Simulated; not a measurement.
## Optical response of a layer of CdF2 (model structure)

Wanted: the polarisability per area and the absorbance of a CdF2 (model structure) sheet. The cell was made here by substitution or stacking, whether or not such a phase is known.

Program: an electronic-structure code. Level of theory: DFT, PBE, plane-wave PAW, default files, scalar-relativistic, independent-particle optical response without local fields. Results are calculated unless marked as measured.

**1. The starting structure**

The cell holds 3 atoms: 1 Cd and 2 F. Its edges and angles: a = 2.954 Å, b = 2.954 Å, c = 28.265 Å, α = 90.0°, β = 90.0°, γ = 60.0°. All Cl replaced by F in a single layer of CdCl2. Vacuum lies along c. The height across the vacuum is the one that the program set for its solve, not the one typed.

**2. Relaxation**

Spectra hang on bond lengths, so the cell is first brought to its minimum.

This step: DFT, PBE, plane-wave PAW, default files, scalar-relativistic, relaxation.

input.yaml

```yaml
crystal:
  lattice:
    - [2.95387931, 0.0, 0.0]
    - [1.47693966, 2.55813452, 0.0]
    - [0.0, 0.0, 18.91]
  atoms:
    - { symbol: Cd, position: [0.66666667, 0.66666667, 0.5] }
    - { symbol: F, position: [0.0, 0.0, 0.55903418] }
    - { symbol: F, position: [0.33333333, 0.33333333, 0.44096582] }
  periodic: [true, true, false]
kpoints:
  mp_grid: { grid: [10, 10, 1] }
scf:
  occupations: { method: fermi_dirac, width: 0.05 }
hamiltonian:
  xc: pbe
  pseudopotentials: { kind: paw }
output:
  forces: true
  stress: true
relax:
  f_tol: 0.02
  max_steps: 50
  cell: {}
```

Run with:

```
$ dft run input.yaml --threads 4 --pin off --max-ram 8192MiB --backend cpu --events-out ev --progress --plain --runs-dir out
```

Numbers of over 12 decimals in the logs are rounded to 6 here.

The log of the run:

```text
Warning: crystal.periodic: the lattice vector that does not repeat stood 0.000° off the slab's normal, 18.910 Å along it as the deck builds it. The run solves the slab on a vector along the normal, 28.265 Å long, with every atom where it was (on the deck's vector they left 16.68 Å outside them, and the widest stretch free of ions among them is 1.12 Å). A fractional position that the run reports is one of the run's ce [...]
crystal.periodic: the lattice vector that does not repeat stood 0.000° off the slab's normal, 18.910 Å along it as the deck builds it. The run solves the slab on a vector along the normal, 28.265 Å long, with every atom where it was (on the deck's vector they left 16.68 Å outside them, and the widest stretch free of ions among them is 1.12 Å). A fractional position that the run reports is one of the run's cell, which [...]
Engine: dft, x86_64-unknown-linux-gnu
Pseudopotentials: kind: paw
Pseudopotential: Cd, paw, valence charge 20, recommended cutoff 420 eV (normal), Cd.paw
Pseudopotential: F, paw, valence charge 7, recommended cutoff 420 eV (normal), F.paw
Functional definition: PBE
  parameter kappa = 0.804
  parameter beta = 0.066725
  exchange = pbe_x(kappa = kappa, mu = beta*pi^2/3)
  correlation = pbe_c(beta = beta)
Crystal: 3 atoms, lattice volume = 213.585 Å³
Basis set: ecut = 420 eV, 4103 PW (Γ), exchange–correlation on 40×40×384 points (8 copies of the dense FFT grid, shifted against one another)
Bands: 21, of which v1, the nominal top of the filled ones, is band 17 counted from 1 (16 counted from 0)
Symmetry: 12 space group operations
Space group: P-3m1 (ITA 164), of the structure as read, at distance tolerance 6.0e-5 Å
k-points: 14 of 100
Non-local potential: Cd, projectors of the file, l = 0: 3, l = 1: 2, l = 2: 2, l = 3: 1
Non-local potential: F, projectors of the file, l = 0: 2, l = 1: 2, l = 2: 1
PAW form: soft (Blöchl's): semilocal exchange-correlation on the pseudo side does not see the compensation charge
PAW one-centre angular grid: Cd, 590 points (default); XC on 64 Gauss nodes
PAW one-centre angular grid: F, 110 points (default); XC on 64 Gauss nodes
Initial density: superposition of atomic densities (neutral atoms: chi_scale 0, normalization atom), corrected by the library's trained network
Initial wavefunctions: pseudopotential atomic-orbital guess
Functional: x = pbe(κ = 0.804, μ = 0.219515), c = pbe(β = 0.066725)
SCF iter   1: F=—  HF=-9869.722841 eV  |F-HF|=—  |Δ(HF+E_count)|=         —  Δρ=1.86e-3  dr2=1.15e-2  ethr=1.77e-3  ⟨swp⟩=12.0  Hψ=2288  notcnv=0
preconditioner: auto → Resta (q_TF=auto, 2.009 Å⁻¹)  ε∞=1.6  [insulator: Δε(μ)=4.267 eV  Ē_g=16.616 eV  σ=0.050 eV  W_gap=1.00  n_scr=18 (ndim 8)  ℏωp=13.0 eV  f_vac=0.826  D(μ)=0.00/eV (n_scr^D=0)  ε∞_Penn≈1.6  vacuum switching on, ρ_ref=2.0e-2 e/Å³]
SCF iter   2: F=—  HF=-9869.718662 eV  |F-HF|=—  |Δ(HF+E_count)|=   4.18e-3  Δρ=8.10e-4  dr2=1.91e-3  ethr=3.38e-5  ⟨swp⟩=4.0  Hψ=875  notcnv=0
SCF iter   3: F=—  HF=-9869.718132 eV  |F-HF|=—  |Δ(HF+E_count)|=   5.30e-4  Δρ=3.40e-4  dr2=3.94e-4  ethr=5.62e-6  ⟨swp⟩=3.4  Hψ=685  notcnv=0
SCF iter   4: F=—  HF=-9869.718356 eV  |F-HF|=—  |Δ(HF+E_count)|=   2.24e-4  Δρ=5.66e-5  dr2=9.63e-6  ethr=1.16e-6  ⟨swp⟩=4.5  Hψ=652  notcnv=0
SCF iter   5: F=—  HF=-9869.718452 eV  |F-HF|=—  |Δ(HF+E_count)|=   9.60e-5  Δρ=2.07e-5  dr2=5.60e-7  ethr=2.83e-8  ⟨swp⟩=3.6  Hψ=828  notcnv=0
SCF iter   6: F=-9869.718453 eV  HF=-9869.718453 eV  |F-HF|=2.60e-7  |Δ(HF+E_count)|=   1.10e-6  Δρ=5.05e-6  dr2=4.22e-8  ethr=2.94e-10  ⟨swp⟩=7.5  Hψ=1538  notcnv=0
SCF 1 converged in 6 iterations: F = -9869.718453 eV  dr2 = 4.22e-8
  greatest PAW one-centre occupation: 1.001 electrons in one spin orbital (limit 2), on the Cd atom at site 0 (counted from 0), in its partial waves of l = 1
relax step   1: F+E_penalty+E_count = -9869.71845302 eV  Δ(F+E_penalty+E_count) = +0.000e0 eV  max|allowed force component| = 3.787e0 eV/Å  Δτ_max = 0.0000 Å  P = +32.589 N/m  Ω = 213.585 Å³  fix = [c, alpha, beta]  reactions: c +0.000 N/m  (6 SCF iters, dr2 threshold 1.00e-7 eV, accepted)
Crystal: 3 atoms, lattice volume = 234.902 Å³
Basis set: ecut = 420 eV, 4607 PW (Γ), exchange–correlation on 40×40×384 points (8 copies of the dense FFT grid, shifted against one another)
Initial density: handed on by an earlier stage of this run
Initial wavefunctions: those handed on with the density
iter 1 solved again at ethr=3.96e-4 eV; its pass at ethr=3.10e-3 eV (dr2=1.35e-1 eV) is discarded
SCF iter   1: F=—  HF=-9871.173454 eV  |F-HF|=—  |Δ(HF+E_count)|=         —  Δρ=9.23e-3  dr2=1.35e-1  ethr=3.96e-4  ⟨swp⟩=2.3  Hψ=2276  notcnv=0
preconditioner: auto → none  [insulator: Δε(μ)=3.879 eV  Ē_g=15.631 eV  σ=0.050 eV  W_gap=1.00  n_scr=16 (ndim 8)  ℏωp=12.4 eV  f_vac=0.826  D(μ)=0.00/eV (n_scr^D=0)  ε∞_Penn≈1.6]
SCF iter   2: F=—  HF=-9871.127120 eV  |F-HF|=—  |Δ(HF+E_count)|=   4.63e-2  Δρ=2.77e-3  dr2=1.03e-2  ethr=3.96e-4  ⟨swp⟩=4.0  Hψ=644  notcnv=0
SCF iter   3: F=—  HF=-9871.124733 eV  |F-HF|=—  |Δ(HF+E_count)|=   2.39e-3  Δρ=1.13e-3  dr2=1.50e-3  ethr=3.03e-5  ⟨swp⟩=3.0  Hψ=630  notcnv=0
SCF iter   4: F=—  HF=-9871.124721 eV  |F-HF|=—  |Δ(HF+E_count)|=   1.16e-5  Δρ=4.19e-4  dr2=1.75e-4  ethr=4.40e-6  ⟨swp⟩=3.2  Hψ=602  notcnv=0
SCF iter   5: F=—  HF=-9871.124927 eV  |F-HF|=—  |Δ(HF+E_count)|=   2.06e-4  Δρ=1.55e-4  dr2=2.31e-5  ethr=5.16e-7  ⟨swp⟩=3.0  Hψ=621  notcnv=0
SCF iter   6: F=—  HF=-9871.124944 eV  |F-HF|=—  |Δ(HF+E_count)|=   1.67e-5  Δρ=2.31e-5  dr2=5.71e-7  ethr=6.78e-8  ⟨swp⟩=3.1  Hψ=622  notcnv=0
SCF iter   7: F=-9871.124945 eV  HF=-9871.124945 eV  |F-HF|=5.81e-9  |Δ(HF+E_count)|=   8.56e-7  Δρ=2.70e-6  dr2=5.98e-9  ethr=8.82e-10  ⟨swp⟩=6.6  Hψ=1416  notcnv=0
SCF 2 converged in 7 iterations: F = -9871.124945 eV  dr2 = 5.98e-9
relax step   2: F+E_penalty+E_count = -9871.12494470 eV  Δ(F+E_penalty+E_count) = -1.406e0 eV  max|allowed force component| = 9.998e-1 eV/Å  Δτ_max = 0.0862 Å  P = +12.990 N/m  Ω = 234.902 Å³  energy of the carried Pulay correction = -1.427e-2 eV  fix = [c, alpha, beta]  reactions: c +0.000 N/m  (7 SCF iters, dr2 threshold 3.00e-7 eV, accepted)
Crystal: 3 atoms, lattice volume = 257.244 Å³
Basis set: ecut = 420 eV, 5147 PW (Γ), exchange–correlation on 40×40×384 points (8 copies of the dense FFT grid, shifted against one another)
iter 1 solved again at ethr=8.80e-5 eV; its pass at ethr=3.10e-3 eV (dr2=2.99e-2 eV) is discarded
SCF iter   1: F=—  HF=-9871.507797 eV  |F-HF|=—  |Δ(HF+E_count)|=         —  Δρ=3.48e-3  dr2=2.88e-2  ethr=8.80e-5  ⟨swp⟩=2.9  Hψ=2295  notcnv=0
[...]
relax step   6: F+E_penalty+E_count = -9871.55733648 eV  Δ(F+E_penalty+E_count) = -5.511e-6 eV  max|allowed force component| = 7.274e-3 eV/Å  Δτ_max = 0.0014 Å  P = +0.034 N/m  Ω = 271.376 Å³  energy of the carried Pulay correction = -3.580e-2 eV  fix = [c, alpha, beta]  reactions: c +0.000 N/m  (4 SCF iters, dr2 threshold 2.61e-8 eV, accepted)
relax step   7: F+E_penalty+E_count = -9871.79062169 eV  Δ(F+E_penalty+E_count) = -2.333e-1 eV  max|allowed force component| = 1.626e-2 eV/Å  Δτ_max = 0.0000 Å  P = +4.230 N/m  Ω = 271.376 Å³  fix = [c, alpha, beta]  reactions: c +0.000 N/m  stress off target by 4.23e0 N/m on what of the cell is left free  SCF on the basis re-selected at this cell (its energy is not comparable with the rows above)  (8 SCF iters)
relax step   8: F+E_penalty+E_count = -9871.88431619 eV  Δ(F+E_penalty+E_count) = -9.369e-2 eV  max|allowed force component| = 6.395e-3 eV/Å  Δτ_max = 0.0590 Å  P = +2.353 N/m  Ω = 285.991 Å³  energy of the carried Pulay correction = -1.092e-2 eV  fix = [c, alpha, beta]  reactions: c +0.000 N/m  (7 SCF iters, dr2 threshold 3.00e-7 eV, accepted)
relax step   9: F+E_penalty+E_count = -9871.90867245 eV  Δ(F+E_penalty+E_count) = -2.436e-2 eV  max|allowed force component| = 1.685e-2 eV/Å  Δτ_max = 0.0803 Å  P = -0.174 N/m  Ω = 306.259 Å³  energy of the carried Pulay correction = -3.519e-2 eV  fix = [c, alpha, beta]  reactions: c -0.000 N/m  (7 SCF iters, dr2 threshold 3.00e-7 eV, accepted)
relax step  10: F+E_penalty+E_count = -9871.91166493 eV  Δ(F+E_penalty+E_count) = -2.992e-3 eV  max|allowed force component| = 2.374e-3 eV/Å  Δτ_max = 0.0096 Å  P = +0.045 N/m  Ω = 304.331 Å³  energy of the carried Pulay correction = -3.265e-2 eV  fix = [c, alpha, beta]  reactions: c +0.000 N/m  (6 SCF iters, dr2 threshold 5.07e-8 eV, accepted)
relax step  11: F+E_penalty+E_count = -9871.95394246 eV  Δ(F+E_penalty+E_count) = -4.228e-2 eV  max|allowed force component| = 4.905e-3 eV/Å  Δτ_max = 0.0000 Å  P = +0.477 N/m  Ω = 304.331 Å³  fix = [c, alpha, beta]  reactions: c +0.000 N/m  stress off target by 4.77e-1 N/m on what of the cell is left free  SCF on the basis re-selected at this cell (its energy is not comparable with the rows above)  (8 SCF iters)
relax step  12: F+E_penalty+E_count = -9871.95429376 eV  Δ(F+E_penalty+E_count) = -3.513e-4 eV  max|allowed force component| = 8.529e-3 eV/Å  Δτ_max = 0.0095 Å  P = +0.108 N/m  Ω = 307.501 Å³  energy of the carried Pulay correction = -1.724e-3 eV  fix = [c, alpha, beta]  reactions: c +0.000 N/m  (7 SCF iters, dr2 threshold 3.00e-7 eV, accepted)
relax step  13: F+E_penalty+E_count = -9871.95376258 eV  Δ(F+E_penalty+E_count) = +5.312e-4 eV  max|allowed force component| = 7.228e-3 eV/Å  Δτ_max = 0.0074 Å  P = +0.032 N/m  Ω = 308.774 Å³  energy of the carried Pulay correction = -2.461e-3 eV  fix = [c, alpha, beta]  reactions: c +0.000 N/m  (6 SCF iters, dr2 threshold 1.94e-8 eV, accepted)
relax step  14: F+E_penalty+E_count = -9871.95630367 eV  Δ(F+E_penalty+E_count) = -2.541e-3 eV  max|allowed force component| = 7.551e-3 eV/Å  Δτ_max = 0.0000 Å  P = +0.051 N/m  Ω = 308.774 Å³  fix = [c, alpha, beta]  reactions: c +0.000 N/m  stress off target by 5.13e-2 N/m on what of the cell is left free  SCF on the basis re-selected at this cell (its energy is not comparable with the rows above)  (6 SCF iters)
relax step  15: F+E_penalty+E_count = -9871.95618141 eV  Δ(F+E_penalty+E_count) = +1.223e-4 eV  max|allowed force component| = 1.053e-4 eV/Å  Δτ_max = 0.0003 Å  P = -0.001 N/m  Ω = 309.045 Å³  energy of the carried Pulay correction = -1.396e-4 eV  fix = [c, alpha, beta]  reactions: c -0.000 N/m  (5 SCF iters, dr2 threshold 4.39e-9 eV, accepted)
iter 1 solved again at ethr=6.13e-7 eV; its pass at ethr=3.10e-3 eV (dr2=2.08e-4 eV) is discarded
SCF iter   1: F=—  HF=-9871.956247 eV  |F-HF|=—  |Δ(HF+E_count)|=         —  Δρ=5.06e-6  dr2=8.18e-9  ethr=6.13e-7  ⟨swp⟩=4.5  Hψ=2981  notcnv=0
eigensolver tolerance schedule: the retry pair's looser diagonalisation over-reported the residual by 25470.65 of it (diagonalisation noise at an unbounded share of the residual, at the tolerance the schedule requests for it); recorded, not acted on — ethr = c·dr2/N_el stays at c = 1.0e-1
preconditioner: auto → none  [insulator: Δε(μ)=3.871 eV  Ē_g=14.507 eV  σ=0.050 eV  W_gap=1.00  n_scr=16 (ndim 8)  ℏωp=10.8 eV  f_vac=0.838  D(μ)=0.00/eV (n_scr^D=0)  ε∞_Penn≈1.6]
SCF iter   2: F=—  HF=-9871.956344 eV  |F-HF|=—  |Δ(HF+E_count)|=   9.75e-5  Δρ=2.36e-6  dr2=2.50e-9  ethr=2.41e-11  ⟨swp⟩=5.1  Hψ=1057  notcnv=0
SCF iter   3: F=—  HF=-9871.956352 eV  |F-HF|=—  |Δ(HF+E_count)|=   7.95e-6  Δρ=1.00e-6  dr2=9.23e-10  ethr=7.37e-12  ⟨swp⟩=2.8  Hψ=508  notcnv=0
SCF iter   4: F=—  HF=-9871.956354 eV  |F-HF|=—  |Δ(HF+E_count)|=   1.88e-6  Δρ=2.35e-7  dr2=8.01e-11  ethr=2.71e-12  ⟨swp⟩=2.9  Hψ=525  notcnv=0
SCF iter   5: F=-9871.956354 eV  HF=-9871.956354 eV  |F-HF|=6.55e-8  |Δ(HF+E_count)|=   2.57e-8  Δρ=7.40e-8  dr2=5.28e-12  ethr=1.00e-12  ⟨swp⟩=9.1  Hψ=1734  notcnv=0
SCF 16 converged in 5 iterations: F = -9871.956354 eV  dr2 = 5.28e-12
relax step  16: F+E_penalty+E_count = -9871.95635408 eV  Δ(F+E_penalty+E_count) = -1.727e-4 eV  max|allowed force component| = 8.326e-5 eV/Å  Δτ_max = 0.0000 Å  P = -0.000 N/m  Ω = 309.045 Å³  fix = [c, alpha, beta]  reactions: c -0.000 N/m  stress off target by 7.72e-6 N/m on what of the cell is left free  SCF on the basis re-selected at this cell (its energy is not comparable with the rows above)  (5 SCF iters)
basis re-selected at this cell: Δ(F+E_penalty+E_count) = -1.727e-4 eV, ΔP = +0.001 N/m vs the last step (what re-selecting the basis moved, of the pressure what is left beyond the Pulay correction that the steps carried, after the strain that the cell walked since its last selection, with what the two solves' SCF thresholds leave and, on support functions, any second-order correction that the steps lacked; it is no m [...]
SCF converged after 5 iterations
Free energy (F): -9871.956354 eV
Harris-Foulkes:  -9871.956354 eV  (|F-HF|=6.55e-8)
Internal energy: -9871.956354 eV  (E = F + TS)
E sigma→0 (E₀):  -9871.956354 eV
Fermi energy:    -6.777886 eV
--- Per-component energies (eV) ---
  E_band       = -994.692322
  E_kinetic    = 916.366914
  E_local      = -63426.233230  (includes V_loc(G=0)·N_el)
  E_nonlocal   = 183.625444
  E_hartree    = 31216.197284
  E_xc         = -334.586136
  E_vxc        = -423.765009  (∫ρ·V_xc dr)
  E_paw        = -4487.240576  (= ΣΔE_a)
  E_vpaw       = -677.085127  (= ΣTr[D̂ρ^β])
  E_aug_tail   = 0.004128  (compensation charges beyond the density's cutoff)
  E_ewald      = 26059.909818
  E_smearing   = -0.000000  (= −TS)
  E_closure    = -0.000000  (closes the sum)
  Σ components = -9871.956354   (vs F -9871.956354, Δ=0.00e0)
--- Forces (eV/Å), atoms counted from 1 ---
  atom   1  Cd    -0.00000000     0.00000000     0.00000000
  atom   2  F      0.00000000     0.00000000    -0.00008326
  atom   3  F     -0.00000000    -0.00000000     0.00008326
  max |Σ_I F_I| component: 4.63e-18 eV/Å
--- 2D stress c σ (N/m, compression-positive) ---
       -0.000008       0.000000       0.000000
        0.000000      -0.000008       0.000000
        0.000000       0.000000      -0.000000
  P = ½ c Tr σ = -0.0000 N/m
--- Relaxed structure (12 steps of the walk, 12 accepted, 4 SCFs on fresh bases) ---
  F+E_penalty+E_count = -9871.95635408 eV   max|allowed force component| = 8.326e-5 eV/Å   (the final SCF, on the basis selected at the relaxed cell)
  cell:  # Å, volume = 309.0449 Å³
    - [3.553189, -3.472441903360472e-9, 0]
    - [1.776595, 3.077152, 0]
    - [0, 0, 28.265345]
  atoms:
    - { symbol: Cd, position: [0.666667, 0.666667, 0.334509] }
    - { symbol: F, position: [-2.4117065584867495e-18, 6.462148247273635e-19, 0.369686] }
    - { symbol: F, position: [0.333333, 0.333333, 0.299331] }
```

Wall time 18 s (4 threads of Intel Xeon Platinum 8375C at 2.90GHz (Ice Lake), shared host); peak memory 0.63 GiB; 60 s of CPU time.

With the open boundary the program solves in a cell lengthened to 28.3 Å along the normal; volumes below are of that cell.

Step by step:

```tsv
step	energy less that of the first step (eV)	largest force component (eV/Å)	volume (Å³)
1	0.0000	3.7874	213.58
2	-1.4065	0.9998	234.90
3	-1.7834	0.2459	257.24
4	-1.8360	0.0343	273.68
5	-1.8389	0.0204	271.29
6	-1.8389	0.0073	271.38
7*	-2.0722	0.0163	271.38
8	-2.1659	0.0064	285.99
9	-2.1902	0.0169	306.26
10	-2.1932	0.0024	304.33
11*	-2.2355	0.0049	304.33
12	-2.2358	0.0085	307.50
13	-2.2353	0.0072	308.77
14*	-2.2379	0.0076	308.77
15	-2.2377	0.0001	309.04
16*	-2.2379	0.0001	309.04
```

Relaxation steps marked * repeat the geometry before them on a plane-wave basis chosen anew for their cell, so energy and pressure can jump there.

The run keeps the 12 symmetry operations that it works with, so distortions that break them were not tested.

```tsv
cell as run	before	after	change
a (Å)	2.954	3.553	+20.3 %
b (Å)	2.954	3.553	+20.3 %
```

The atoms that moved most (Å, along periodic axes as changes of fractional coordinates times the final cell, across vacuum about the mean position):

```tsv
atom	dx	dy	dz	length
F2	0.000	0.000	-0.122	0.122
F3	0.000	0.000	0.122	0.122
```

Final coordinates:

```xyz
3
Lattice="3.5532 0.0000 0.0000 1.7766 3.0772 0.0000 0.0000 0.0000 28.2653" Properties=species:S:1:pos:R:3
Cd    3.5532    2.0514    9.4550
F     0.0000    0.0000   10.4493
F     1.7766    1.0257    8.4607
```

The relaxation ends with a largest force component of 8.3e-5 eV/Å.

(Part 1 of 2 ends here.)

[Logs are printed without paths, hosts, clocks, repeated set-up lines and the standing remarks that a program may print on its own settings, such as how far it seeks lower states.]

[Hosts, paths, dates, database ids (printed as entryN), source tags and the programs' standing remarks are cut or masked in the printed files.]
